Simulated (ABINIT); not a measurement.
Entries from a set of simulations; values are calculated unless marked as measured.

```
! title: BaThO3 (Pm-3m): zone-centre phonons
! method: DFT LDA, scalar-relativistic, plane waves, PseudoDojo stringent norm-conserving pseudopotentials
! program: ABINIT 10.8.3
! settings of one run: cutoff 40 Ha, 4×4×4 k-mesh, nonlocal form spherical harmonics, fixed occupations, q point (0, 0, 0), field response on, tolvrs 1.00e-10
! notes: The database entry behind the starting cell is an old determination (1934). These are harmonic frequencies at zero temperature: anharmonic shifts and linewidths and thermal expansion are left out. Spin-orbit coupling is left out, which can matter for the heavy elements here.
! volume per atom: 18.0 Å³
! highest optical zone-centre mode (no LO-TO term): 524.8 cm⁻¹
! lowest optical zone-centre mode: -136.8 cm⁻¹
! highest mode moved by the LO-TO term: 682.6 cm⁻¹
! mean high-frequency dielectric constant: 4.38
! largest Born charge in size (third of the trace): 5.05 e
! imaginary optical modes at the zone centre (no q mesh in this session): yes
CELL_PARAMETERS angstrom
4.48000 0.00000 0.00000
0.00000 4.48000 0.00000
0.00000 0.00000 4.48000
ATOMIC_POSITIONS crystal
Ba 0.00000 0.00000 0.00000
Th 0.50000 0.50000 0.50000
O 0.50000 0.50000 0.00000
O 0.00000 0.50000 0.50000
O 0.50000 0.00000 0.50000
```

Wall times in the study that this comes from, which may hold more runs than are used here (ABINIT, LDA, BaThO3, 5 atoms, k-mesh 4×4×4, cutoff 40 Ha), on shared hosts:

| run | hardware | runs | wall time |
| --- | --- | --- | --- |
| single point | 4 MPI ranks of Arm Neoverse V1 | 2 | 56 to 69 s each |
| non-self-consistent bands | 4 MPI ranks of Arm Neoverse V1 | 1 | 59 s |
| zone-centre linear response | 4 MPI ranks of Arm Neoverse V1 | 1 | 14 min |
| zone-centre analysis | 1 thread of Arm Neoverse V1 | 2 | 0.51 to 0.52 s each |

Each time is that of one step. Some steps read the files of earlier runs, which need not all be listed here.

[Host names and launcher messages were left out of these logs when they were recorded.]

[Logs are printed without paths, hosts, clocks, repeated set-up lines and the standing remarks that a program may print on its own settings, such as how far it seeks lower states.]

[Hosts, paths, dates, database ids (printed as entryN), source tags and the programs' standing remarks are cut or masked in the printed files.]
